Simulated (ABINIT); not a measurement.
Two runs on BiOBr (P4/nmm).

The database entry behind the starting cell differs from later determinations by our own check (0.1 to 0.3 % short, probably kX units), so it need not match the best structure at ambient conditions.

The structure is tetragonal, space group P4/nmm (No. 129). Conventional cell: a = 3.916 Å, b = 3.916 Å, c = 8.077 Å, α = 90.00°, β = 90.00°, γ = 90.00°. Nearest to Bi lie 4 O at 2.32 Å and 4 Br at 3.18 Å. Nearest to Br lie 4 Bi at 3.18 Å. Nearest to O lie 4 Bi at 2.32 Å. Farther neighbours and most contacts between anions are not listed.

```
Bi Br O
1.0
     3.91600    0.00000    0.00000
     0.00000    3.91600    0.00000
     0.00000    0.00000    8.07700
Bi Br O
2 2 2
Cartesian
  0.0000 1.9580 1.2439
  1.9580 0.0000 6.8331
  0.0000 1.9580 5.2743
  1.9580 0.0000 2.8027
  0.0000 0.0000 0.0000
  1.9580 1.9580 0.0000
```

The cell and positions come from the Crystallography Open Database and are kept as given unless a step says otherwise. Spin-orbit coupling is left out unless a run names it.

The first (ABINIT, G0W0 on PBEsol, norm-conserving files, 4×4×2 mesh, 134 bands, screening to 103.4 eV, Godby-Needs plasmon pole) moved the gap on the mesh from 2.21 eV to 3.63 eV.

What gap does the second give (ABINIT, evGW0 on PBEsol, norm-conserving files, 4×4×2 mesh, 134 bands, screening to 103.4 eV, Godby-Needs plasmon pole, carried to self-consistency)?

3.71 eV, that is +0.08 eV from the first. Updating the levels in G widens the gap a little.

A denser mesh or path gives a starting gap of 2.09 eV: the GW mesh misses a band edge, so its gaps are not the fundamental one.

The 4×4×2 mesh is coarse for this cell, which bears on the long-range parts of exchange and screening.

Measured cost of this study's runs, whether or not they are used above (ABINIT, PBEsol, BiBrO, 6 atoms, k-mesh 4×4×2, cutoff 42 Ha), all on 4 MPI ranks of Arm Neoverse V2, shared host:

| run | bands | screening cutoff | frequencies | runs | wall time |
| --- | --- | --- | --- | --- | --- |
| SCF | – | – | – | 1 | 71 s |
| states at fixed density | 146 | – | – | 1 | 2.7 min |
| screening | 134 | 3.8 Ha | plasmon pole | 1 | 4.4 min |
| G0W0 self-energy | 134 | 3.8 Ha | plasmon pole | 1 | 37 s |
| evGW0 self-energy, one cycle | 134 | 3.8 Ha | plasmon pole | 2 | 12 min each |

Each time is that of one step. Some steps read the files of earlier runs, which need not all be listed here.

[Paths, hosts, dates, memory and timing lines, banners, echoed tables and standing remarks are left out of the program output.]

[Logs are printed without paths, hosts, clocks, repeated set-up lines and the standing remarks that a program may print on its own settings, such as how far it seeks lower states.]

[Runs of the session that timed out or met a known fault of the program may be left out.]

[Hosts, paths, dates, database ids (printed as entryN), source tags and the programs' standing remarks are cut or masked in the printed files.]

[G0W0 gaps are taken among the corrected bands and points alone; a level outside them can change the order at an edge.]

[Where the unnamed code stands beside ABINIT at settings called matched, ABINIT's density can come from a denser mesh and the files from another edition; pairs whose starting gaps differed by over 0.03 eV were left out, so agreement reads better than it is.]
